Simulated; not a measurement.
# CaIn (Pm-3m): phonons and vibrational spectra

Task: relax CaIn (Pm-3m), then find its harmonic phonons.

Calculated with an electronic-structure code; DFT PBEsol, scalar-relativistic, plane waves, PAW; PAW set soft_1.

## Step 1: The starting structure

The structure is cubic, space group Pm-3m (No. 221). Conventional cell: a = 3.843 Å, b = 3.843 Å, c = 3.843 Å, α = 90.00°, β = 90.00°, γ = 90.00°. Nearest to Ca lie 8 In at 3.33 Å. Nearest to In lie 8 Ca at 3.33 Å. Farther neighbours are not listed.

## Step 2: Relaxation

The cell and atoms are relaxed, since residual forces and stress would shift the frequencies.

input.yaml

```yaml
crystal:
  lattice:
    - [3.84336532, 0.0, 0.0]
    - [0.0, 3.84336532, 0.0]
    - [0.0, 0.0, 3.84336532]
  atoms:
    - { symbol: Ca, position: [0.0, 0.0, 0.0] }
    - { symbol: In, position: [0.5, 0.5, 0.5] }
kpoints:
  mp_grid: { grid: [12, 12, 12] }
hamiltonian:
  xc: pbesol
  pseudopotentials: { kind: paw, paw: { folder: soft_1 }, xc_functional: pbe }
scf:
  occupations: { method: gaussian, width: 0.1 }
output:
  forces: true
  stress: true
  eigenvalues: true
relax:
  adjacent_minimum: "off"
  f_tol: 0.005
  max_steps: 80
  cell: { stress_tol: 0.05 }
```

On the command line:

```bash
$ dft run input.yaml --threads 4 --pin off --max-ram 10240MiB --backend cpu --events-out ev --progress --plain --runs-dir out
```

Numbers of over 12 decimals in the logs are rounded to 6 here.

What it wrote:

```text
Engine: dft, aarch64-unknown-linux-gnu
Pseudopotentials: kind: paw
Pseudopotential: Ca, paw, valence charge 10, recommended cutoff 420 eV (normal), soft_1/Ca.paw
Pseudopotential: In, paw, valence charge 13, recommended cutoff 420 eV (normal), soft_1/In.paw
Functional definition: PBEsol
  exchange = pbesol_x
  correlation = pbesol_c
Crystal: 2 atoms, lattice volume = 56.772 Å³
Basis set: ecut = 420 eV, 1141 PW (Γ), exchange–correlation on 54×54×54 points (8 copies of the dense FFT grid, shifted against one another)
Bands: 16, of which v1, the nominal top of the filled ones, is band 12 counted from 1 (11 counted from 0)
Symmetry: 48 space group operations
Space group: Pm-3m (ITA 221), of the structure as read, at distance tolerance 3.8e-5 Å
k-points: 84 of 1728
Non-local potential: Ca, projectors of the file, l = 0: 3, l = 1: 2, l = 2: 2
Non-local potential: In, projectors of the file, l = 0: 2, l = 1: 2, l = 2: 2, l = 3: 1
PAW form: soft (Blöchl's): semilocal exchange-correlation on the pseudo side does not see the compensation charge
PAW frozen core: Ca, regenerated for the run's functional, and the local potential with it (the file was generated under x = pbe(κ = 0.804, μ = 0.219515), c = pbe(β = 0.066725))
PAW frozen core: In, regenerated for the run's functional, and the local potential with it (the file was generated under x = pbe(κ = 0.804, μ = 0.219515), c = pbe(β = 0.066725))
PAW one-centre angular grid: Ca, 110 points (default); XC on 64 Gauss nodes
PAW one-centre angular grid: In, 590 points (default); XC on 64 Gauss nodes
Initial density: superposition of atomic densities (chi_scale 0.1, normalization cell, long waves kept (reshape's long-wave potential 0.00 eV rms))
Initial wavefunctions: pseudopotential atomic-orbital guess
Functional: x = pbesol(κ = 0.804, μ = 0.123457), c = pbesol(β = 0.046)
SCF iter   1: F=—  HF=-7320.935542 eV  |F-HF|=—  |Δ(HF+E_count)|=         —  Δρ=4.03e-2  dr2=1.83e0  ethr=3.10e-3  ⟨swp⟩=6.5  Hψ=8078  notcnv=0
preconditioner: auto → Kerker (q_TF=auto, 2.347 Å⁻¹)  [metal: Δε(μ)=0.038 eV  Ē_g=10.841 eV  σ=0.100 eV  W_gap=0.21  n_scr=18 (ndim 8)  ℏωp=19.1 eV  f_vac=0.000  D(μ)=1.32/eV (n_scr^D=6)]
SCF iter   2: F=—  HF=-7320.371642 eV  |F-HF|=—  |Δ(HF+E_count)|=   5.64e-1  Δρ=1.86e-2  dr2=4.24e-1  ethr=3.10e-3  ⟨swp⟩=2.3  Hψ=3025  notcnv=0  defer=23
SCF iter   3: F=—  HF=-7320.236349 eV  |F-HF|=—  |Δ(HF+E_count)|=   1.35e-1  Δρ=6.29e-3  dr2=4.28e-2  ethr=1.84e-3  ⟨swp⟩=2.8  Hψ=2199  notcnv=0  defer=24
SCF iter   4: F=—  HF=-7320.220105 eV  |F-HF|=—  |Δ(HF+E_count)|=   1.62e-2  Δρ=8.23e-4  dr2=3.20e-4  ethr=1.86e-4  ⟨swp⟩=2.4  Hψ=2102  notcnv=0  defer=24
SCF iter   5: F=—  HF=-7320.220178 eV  |F-HF|=—  |Δ(HF+E_count)|=   7.31e-5  Δρ=2.70e-4  dr2=3.28e-5  ethr=1.39e-6  ⟨swp⟩=2.2  Hψ=2251  notcnv=0  defer=24
SCF iter   6: F=—  HF=-7320.220189 eV  |F-HF|=—  |Δ(HF+E_count)|=   1.06e-5  Δρ=3.94e-5  dr2=1.37e-6  ethr=1.43e-7  ⟨swp⟩=2.0  Hψ=1551  notcnv=0  defer=24
SCF iter   7: F=-7320.220188 eV  HF=-7320.220188 eV  |F-HF|=9.21e-9  |Δ(HF+E_count)|=   9.53e-8  Δρ=1.25e-5  dr2=9.36e-8  ethr=4.35e-10  ⟨swp⟩=8.0  Hψ=7427  notcnv=0
SCF 1 converged in 7 iterations: F = -7320.220188 eV  dr2 = 9.36e-8
  greatest PAW one-centre occupation: 0.995 electrons in one spin orbital (limit 2), on the Ca atom at site 0 (counted from 0), in its partial waves of l = 0
relax step   1: F+E_penalty+E_count = -7320.22018843 eV  Δ(F+E_penalty+E_count) = +0.000e0 eV  max|allowed force component| = 7.757e-30 eV/Å  Δτ_max = 0.0000 Å  P = -1.422 GPa  Ω = 56.772 Å³  (7 SCF iters, dr2 threshold 1.00e-7 eV, accepted)
Crystal: 2 atoms, lattice volume = 54.871 Å³
Basis set: ecut = 420 eV, 1045 PW (Γ), exchange–correlation on 54×54×54 points (8 copies of the dense FFT grid, shifted against one another)
Initial density: handed on by an earlier stage of this run
Initial wavefunctions: those handed on with the density
iter 1 solved again at ethr=1.17e-5 eV; its pass at ethr=3.10e-3 eV (dr2=2.70e-3 eV) is discarded
SCF iter   1: F=—  HF=-7320.231425 eV  |F-HF|=—  |Δ(HF+E_count)|=         —  Δρ=1.41e-3  dr2=2.79e-3  ethr=1.17e-5  ⟨swp⟩=1.0  Hψ=8713  notcnv=0
preconditioner: auto → Resta (q_TF=auto, 2.360 Å⁻¹)  ε∞=3.0  [insulator: Δε(μ)=0.171 eV  Ē_g=16.442 eV  σ=0.100 eV  W_gap=0.50  n_scr=18 (ndim 8)  ℏωp=23.0 eV  f_vac=0.000  D(μ)=1.13/eV (n_scr^D=6)  ε∞_Penn≈3.0]
SCF iter   2: F=—  HF=-7320.230427 eV  |F-HF|=—  |Δ(HF+E_count)|=   9.98e-4  Δρ=6.58e-4  dr2=4.07e-4  ethr=1.17e-5  ⟨swp⟩=2.9  Hψ=1964  notcnv=0
SCF iter   3: F=—  HF=-7320.230284 eV  |F-HF|=—  |Δ(HF+E_count)|=   1.43e-4  Δρ=1.87e-4  dr2=2.05e-5  ethr=1.77e-6  ⟨swp⟩=2.0  Hψ=1554  notcnv=0
SCF iter   4: F=—  HF=-7320.230283 eV  |F-HF|=—  |Δ(HF+E_count)|=   7.44e-7  Δρ=2.84e-5  dr2=3.52e-7  ethr=8.89e-8  ⟨swp⟩=2.1  Hψ=1613  notcnv=0
SCF iter   5: F=-7320.230284 eV  HF=-7320.230284 eV  |F-HF|=7.92e-9  |Δ(HF+E_count)|=   2.05e-7  Δρ=6.98e-6  dr2=2.56e-8  ethr=8.70e-10  ⟨swp⟩=5.5  Hψ=5616  notcnv=0
SCF 2 converged in 5 iterations: F = -7320.230284 eV  dr2 = 2.56e-8
relax step   2: F+E_penalty+E_count = -7320.23028353 eV  Δ(F+E_penalty+E_count) = -1.010e-2 eV  max|allowed force component| = 8.727e-30 eV/Å  Δτ_max = 0.0000 Å  P = -0.223 GPa  Ω = 54.871 Å³  energy of the carried Pulay correction = +1.129e-4 eV  (5 SCF iters, dr2 threshold 2.00e-7 eV, accepted)
Crystal: 2 atoms, lattice volume = 54.532 Å³
iter 1 solved again at ethr=2.90e-7 eV; its pass at ethr=3.10e-3 eV (dr2=6.67e-5 eV) is discarded
SCF iter   1: F=—  HF=-7320.230559 eV  |F-HF|=—  |Δ(HF+E_count)|=         —  Δρ=2.63e-4  dr2=9.45e-5  ethr=2.90e-7  ⟨swp⟩=2.0  Hψ=8662  notcnv=0
preconditioner: auto → Kerker (q_TF=auto, 2.363 Å⁻¹)  [metal: Δε(μ)=0.019 eV  Ē_g=16.473 eV  σ=0.100 eV  W_gap=0.11  n_scr=18 (ndim 8)  ℏωp=23.0 eV  f_vac=0.000  D(μ)=1.12/eV (n_scr^D=6)]
SCF iter   2: F=—  HF=-7320.230538 eV  |F-HF|=—  |Δ(HF+E_count)|=   2.16e-5  Δρ=1.58e-4  dr2=3.27e-5  ethr=2.90e-7  ⟨swp⟩=2.9  Hψ=1956  notcnv=0
SCF iter   3: F=—  HF=-7320.230526 eV  |F-HF|=—  |Δ(HF+E_count)|=   1.19e-5  Δρ=4.17e-5  dr2=2.36e-6  ethr=1.42e-7  ⟨swp⟩=2.0  Hψ=1553  notcnv=0
SCF iter   4: F=-7320.230525 eV  HF=-7320.230525 eV  |F-HF|=1.40e-9  |Δ(HF+E_count)|=   8.69e-7  Δρ=7.02e-6  dr2=2.50e-8  ethr=5.39e-10  ⟨swp⟩=3.2  Hψ=5646  notcnv=0
SCF 3 converged in 4 iterations: F = -7320.230525 eV  dr2 = 2.50e-8
relax step   3: F+E_penalty+E_count = -7320.23052469 eV  Δ(F+E_penalty+E_count) = -2.412e-4 eV  max|allowed force component| = 2.235e-30 eV/Å  Δτ_max = 0.0000 Å  P = +0.016 GPa  Ω = 54.532 Å³  energy of the carried Pulay correction = +1.337e-4 eV  (4 SCF iters, dr2 threshold 1.24e-7 eV, accepted)
Initial wavefunctions: pseudopotential atomic-orbital guess (no wavefunctions were taken with the density)
iter 1 solved again at ethr=4.58e-7 eV; its pass at ethr=3.10e-3 eV (dr2=1.05e-4 eV) is discarded
SCF iter   1: F=—  HF=-7320.230393 eV  |F-HF|=—  |Δ(HF+E_count)|=         —  Δρ=3.05e-5  dr2=1.15e-7  ethr=4.58e-7  ⟨swp⟩=2.6  Hψ=11138  notcnv=0
eigensolver tolerance schedule: the retry pair's looser diagonalisation over-reported the residual by 916.98 of it (diagonalisation noise at 0.16 of the residual, at the tolerance the schedule requests for it); recorded, not acted on — ethr = c·dr2/N_el stays at c = 1.0e-1
preconditioner: auto → Kerker (q_TF=auto, 2.363 Å⁻¹)  [metal: Δε(μ)=0.019 eV  Ē_g=16.482 eV  σ=0.100 eV  W_gap=0.10  n_scr=18 (ndim 8)  ℏωp=23.0 eV  f_vac=0.000  D(μ)=1.11/eV (n_scr^D=6)]
SCF iter   2: F=—  HF=-7320.230397 eV  |F-HF|=—  |Δ(HF+E_count)|=   3.94e-6  Δρ=1.51e-5  dr2=3.64e-8  ethr=4.98e-10  ⟨swp⟩=2.2  Hψ=2259  notcnv=0
SCF iter   3: F=—  HF=-7320.230397 eV  |F-HF|=—  |Δ(HF+E_count)|=   1.64e-8  Δρ=4.39e-6  dr2=8.61e-9  ethr=1.58e-10  ⟨swp⟩=2.3  Hψ=1976  notcnv=0
SCF iter   4: F=—  HF=-7320.230397 eV  |F-HF|=—  |Δ(HF+E_count)|=  6.87e-10  Δρ=6.89e-7  dr2=4.37e-10  ethr=3.74e-11  ⟨swp⟩=2.0  Hψ=1562  notcnv=0
SCF iter   5: F=-7320.230397 eV  HF=-7320.230397 eV  |F-HF|=4.55e-12  |Δ(HF+E_count)|=  1.13e-10  Δρ=1.17e-7  dr2=1.01e-11  ethr=1.00e-12  ⟨swp⟩=4.0  Hψ=6059  notcnv=0
SCF 4 converged in 5 iterations: F = -7320.230397 eV  dr2 = 1.01e-11
relax step   4: F+E_penalty+E_count = -7320.23039695 eV  Δ(F+E_penalty+E_count) = +1.277e-4 eV  max|allowed force component| = 1.453e-29 eV/Å  Δτ_max = 0.0000 Å  P = +0.015 GPa  Ω = 54.532 Å³  stress off target by 1.46e-2 GPa  SCF on the basis re-selected at this cell (its energy is not comparable with the rows above)  (5 SCF iters)
basis re-selected at this cell: Δ(F+E_penalty+E_count) = +1.277e-4 eV, ΔP = -0.001 GPa vs the last step (what re-selecting the basis moved, of the pressure what is left beyond the Pulay correction that the steps carried, after the strain that the cell walked since its last selection, with what the two solves' SCF thresholds leave and, on support functions, any second-order correction that the steps lacked; it is no m [...]
SCF converged after 5 iterations
Free energy (F): -7320.230397 eV
Harris-Foulkes:  -7320.230397 eV  (|F-HF|=4.55e-12)
Internal energy: -7320.224829 eV  (E = F + TS)
E sigma→0 (E₀):  -7320.227613 eV
Entropy (-TS):   -0.005568 eV (-2.784 meV/atom)
Fermi energy:    8.957980 eV
--- Per-component energies (eV) ---
  E_band       = -166.252716
  E_kinetic    = 472.823521
  E_local      = -1774.172509  (includes V_loc(G=0)·N_el)
  E_nonlocal   = 418.516528
  E_hartree    = 656.067569
  E_xc         = -269.281292
  E_vxc        = -248.808596  (∫ρ·V_xc dr)
  E_paw        = -4979.576057  (= ΣΔE_a)
  E_vpaw       = -346.746848  (= ΣTr[D̂ρ^β])
  E_aug_tail   = 0.000130  (compensation charges beyond the density's cutoff)
  E_ewald      = -1844.957418
  E_core_change = 0.354698  (= ΣΔE_core)
  E_smearing   = -0.005568  (= −TS)
  E_closure    = -0.000000  (closes the sum)
  Σ components = -7320.230397   (vs F -7320.230397, Δ=0.00e0)
--- Forces (eV/Å), atoms counted from 1 ---
  atom   1  Ca     0.00000000    -0.00000000     0.00000000
  atom   2  In     0.00000000     0.00000000    -0.00000000
  max |Σ_I F_I| component: 2.77e-29 eV/Å
--- Stress (GPa, compression-positive) ---
        0.014629      -0.000000       0.000000
       -0.000000       0.014629       0.000000
        0.000000       0.000000       0.014629
  P = ⅓ Tr σ = 0.0146 GPa (0.146 kbar)
--- Band table (eV; the first three rows and the last of 84) ---
  k-point 0: bands = [... 8 lower, -5.2778, 1.3646, 10.1228, 10.1228, 12.0158, 12.0158, 12.0158, 13.2062]
  k-point 1: bands = [... 8 lower, -5.2775, 1.4429, 9.8240, 10.1516, 11.8347, 11.8347, 11.9412, 13.2090]
  k-point 2: bands = [... 8 lower, -5.2765, 1.6743, 8.9817, 10.2335, 11.4980, 11.4980, 12.0470, 13.2167]
  k-point 83: bands = [... 8 lower, -5.1802, 6.5418, 7.4936, 7.4936, 7.4936, 12.5318, 12.5318, 12.5318]
--- Relaxed structure (3 steps of the walk, 3 accepted, 1 SCFs on fresh bases) ---
  F+E_penalty+E_count = -7320.23039695 eV   max|allowed force component| = 1.453e-29 eV/Å   (the final SCF, on the basis selected at the relaxed cell)
  cell:  # Å, volume = 54.5320 Å³
    - [3.792136, 0, 0]
    - [0, 3.792136, 0]
    - [0, 0, 3.792136]
  atoms:
    - { symbol: Ca, position: [0, 0, 0] }
    - { symbol: In, position: [0.5, 0.5, 0.5] }
```

Wall time 4.4 s (4 threads of Arm Neoverse V2, shared host); peak memory 0.38 GiB.

Step by step:

```csv
step,energy less that of the first step (eV),largest force component (eV/Å),pressure (GPa),volume (Å³)
1,0.0000,0.0000,-1.42,56.77
2,-0.0101,0.0000,-0.22,54.87
3,-0.0103,0.0000,0.02,54.53
4*,-0.0102,0.0000,0.01,54.53
```

Relaxation steps marked * repeat the geometry before them on a plane-wave basis chosen anew for their cell, so energy and pressure can jump there.

The run keeps the 48 symmetry operations that it works with, so distortions that break them were not tested.

```csv
"conventional cell, symmetrised",before,after,change
a (Å),3.843,3.792,-1.3 %
b (Å),3.843,3.792,-1.3 %
c (Å),3.843,3.792,-1.3 %
volume (Å³/atom),28.39,27.27,-3.9 %
```

Final coordinates:

```
Ca In
1.0
     3.79214    0.00000    0.00000
     0.00000    3.79214    0.00000
     0.00000    0.00000    3.79214
Ca In
1 1
Direct
  0.00000 0.00000 0.00000
  0.50000 0.50000 0.50000
```

This step gave:

```
pressure          : 0.01463 GPa
volume per atom   : 27.27 Å³
gap on the k-mesh : 0 eV
```

In this step the volume went from 28.39 to 27.27 Å³/atom.

## Step 3: Relaxing to small forces for the phonons

Phonons need a cell at rest on their own settings, so the relaxation is repeated with tight tolerances on forces and stress, using the mesh and the filling of the phonon run that follows.

input.yaml, the sections that differ from step 2:

```yaml
crystal:
  lattice:
    - [3.7921361082, 0.0, 0.0]
    - [0.0, 3.7921361082, 0.0]
    - [0.0, 0.0, 3.7921361082]
  atoms:
    - { symbol: Ca, position: [0.0, 0.0, 0.0] }
    - { symbol: In, position: [0.5, 0.5, 0.5] }
scf:
  occupations: { method: methfessel_paxton, width: 0.2 }
relax:
  adjacent_minimum: "off"
  f_tol: 0.001
  max_steps: 60
  cell: { stress_tol: 0.01 }
# kpoints, hamiltonian, output: as in step 2
```

What it wrote:

```text
[...]
Crystal: 2 atoms, lattice volume = 54.532 Å³
Basis set: ecut = 420 eV, 1045 PW (Γ), exchange–correlation on 54×54×54 points (8 copies of the dense FFT grid, shifted against one another)
Bands: 16, of which v1, the nominal top of the filled ones, is band 12 counted from 1 (11 counted from 0)
Symmetry: 48 space group operations
[...]
k-points: 84 of 1728
[...]
k-point 83: bands = [... 8 lower, -5.1805, 6.5417, 7.4936, 7.4936, 7.4936, 12.5317, 12.5317, 12.5317]
--- Relaxed structure (1 steps of the walk, 1 accepted, 1 SCFs on fresh bases) ---
[...]
cell:  # Å, volume = 54.5320 Å³
    - [3.7921361082, 0.0, 0.0]
    - [0.0, 3.7921361082, 0.0]
    - [0.0, 0.0, 3.7921361082]
  atoms:
    - { symbol: Ca, position: [0.0, 0.0, 0.0] }
    - { symbol: In, position: [0.5, 0.5, 0.5] }
[key lines of the parts left out:]
SCF converged after 5 iterations
Free energy (F): -7320.228180 eV
Fermi energy:    8.948001 eV
P = ⅓ Tr σ = 0.0030 GPa (0.030 kbar)
```

The job ended after 2.5 s (4 threads; peak memory 0.37 GiB).

Little changed from the start: no atom moved by 0.005 Å and no cell edge by 0.1 %.

This step gave:

```yaml
pressure: 0.002981 GPa
```

The forces vanish by symmetry and the pressure is 0.003 GPa, within the tolerances set. The cell now holds 27.27 Å³/atom.

## Step 4: Zone-centre response

The zone centre comes first: it holds the modes that light can see, as far as symmetry allows. No field response is asked, since the mesh shows no gap.

Changes to input.yaml since step 3:

```diff
@@ -16,9 +16,4 @@
 output:
-  forces: true
-  stress: true
   eigenvalues: true
-relax:
-  adjacent_minimum: "off"
-  f_tol: 0.001
-  max_steps: 60
-  cell: { stress_tol: 0.01 }
+phonons:
+  method: dfpt
```

What it wrote:

```text
[...]
Crystal: 2 atoms, lattice volume = 54.532 Å³
Basis set: ecut = 420 eV, 1045 PW (Γ), exchange–correlation on 54×54×54 points (8 copies of the dense FFT grid, shifted against one another)
Bands: 16, of which v1, the nominal top of the filled ones, is band 12 counted from 1 (11 counted from 0)
Symmetry: 48 space group operations
k-points: 196 of 1728 (irreducible under 8 space group operations, time reversal used)
[...]
SCF iter   1: F=—  HF=-7320.967178 eV  |F-HF|=—  |Δ(HF+E_count)|=         —  Δρ=4.20e-2  dr2=1.88e0  ethr=3.10e-3  ⟨swp⟩=6.3  Hψ=18352  notcnv=0
[...]
SCF iter  10: F=-7320.228180 eV  HF=-7320.228180 eV  |F-HF|=9.09e-13  |Δ(HF+E_count)|=  6.37e-12  S|Δr|=    0.00e0  Δρ=4.32e-8  dr2=9.42e-13  ethr=1.00e-12  ⟨swp⟩=6.8  Hψ=13824  notcnv=0
the search or the solves at the SCF's close seem to have found levels that the self-consistency loop had missed (the run counts 4). By its estimate they hold under 1e-12 electrons; where the run keeps them, the occupations were computed again with them
SCF 1 converged in 10 iterations: F = -7320.228180 eV  dr2 = 9.42e-13
[...]
DFPT response loops at Γ: preconditioner auto → Kerker (q_TF=auto, 2.363 Å⁻¹) (partly filled bands, converged f_vac=0.000); β = 1.00, the filter's whole step (`scf.mixing.beta` (0.50) is not read by the response loops under this deck's `scf.mixing.preconditioner`; to damp them name `kerker` or `kerker_dos`, under which they read `scf.mixing.beta`, and type it under 1.00, their step now; both keys bind the ground state too); Broyden in place of MSR1
SCF converged after 10 iterations
[...]
Free energy (F): -7320.228180 eV
[...]
Internal energy: -7320.227773 eV  (E = F + TS)
E sigma→0 (E₀):  -7320.228079 eV
Entropy (-TS):   -0.000407 eV (-0.204 meV/atom)
Fermi energy:    8.948001 eV
Step filling:    the computed levels leave a gap of 0.0000 eV = 0.0 smearing widths at the electron count; against every level under it full and every level over it empty, smearing changes F+E_penalty+E_count by -1.828 meV and its σ→0 estimate by -1.726 meV
[...]
--- Band table (eV; the first three rows and the last of 196) ---
  k-point 0: bands = [... 8 lower, -5.2782, 1.3646, 10.1227, 10.1227, 12.0157, 12.0157, 12.0157, 13.2060]
  k-point 1: bands = [... 8 lower, -5.2778, 1.4428, 9.8239, 10.1516, 11.8347, 11.8347, 11.9412, 13.2088]
  k-point 2: bands = [... 8 lower, -5.2768, 1.6742, 8.9817, 10.2334, 11.4979, 11.4979, 12.0469, 13.2165]
  k-point 195: bands = [... 8 lower, -5.1805, 6.5417, 7.4936, 7.4936, 7.4936, 12.5317, 12.5317, 12.5317]
--- Phonons (Γ-DFPT): 2 representative perturbations + reference, on 196 of 1728 k-points (Σ response iterations 6) ---
  k mesh reduced under 8 symmetry operations, with k and −k counted as one. Each operation leaves every solved perturbation unchanged. A smaller set is not used because it would not reduce the number of displacements times k-points to solve
  ASR residual: 6.285e-5 → 0.000e0 eV/Å²; symmetrization residual: 8.669e-6 eV/Å²
  ASR residual per site (eV/Å²): 6.29e-5 1.93e-6
  Γ frequencies (cm⁻¹): 0.00 0.00 0.00 159.29 159.29 159.29
  non-analytic LO–TO correction: not included (Born effective charges unavailable; polar crystals: no LO–TO splitting at Γ)
```

The job ended after 10 s (4 threads; peak memory 0.73 GiB; 39 s of CPU time).

The column dr2 measures how far the density is from self-consistency, as an energy; F and HF (Harris–Foulkes) agree once it is small.

Numbers from this step:

* sum-rule residual before enforcement: 6.29e-5 eV/Å²
* point group: m-3m
* highest optical mode at the zone centre (no LO-TO term): 159.3 cm⁻¹
* lowest optical zone-centre mode: 159.3 cm⁻¹

Patterns of degenerate modes are one choice out of their space. Modes at Γ, with each element's share of the kinetic energy:

```csv
mode,frequency (cm⁻¹),symmetry,Ca %,In %
1,0.0,acoustic,26,74
2,0.0,acoustic,26,74
3,0.0,acoustic,26,74
4,159.3,T1u,74,26
5,159.3,T1u,74,26
6,159.3,T1u,74,26
```

Displacements in mode 5 (159.3 cm⁻¹), the largest set to 1:
```
Ca1  0.00  0.00  1.00
In2  0.00  0.00 -0.35
```

Before it was imposed, the acoustic sum rule was missed by 6.3e-5 eV/Å². Small misses are needed for a sound result but don't prove that mesh and cutoff are converged. The lowest optical mode is real, 159 cm⁻¹.

[end of part 1 of 2]

[Logs are printed without paths, hosts, clocks, repeated set-up lines and the standing remarks that a program may print on its own settings, such as how far it seeks lower states.]

[Hosts, paths, dates, database ids (printed as entryN), source tags and the programs' standing remarks are cut or masked in the printed files.]
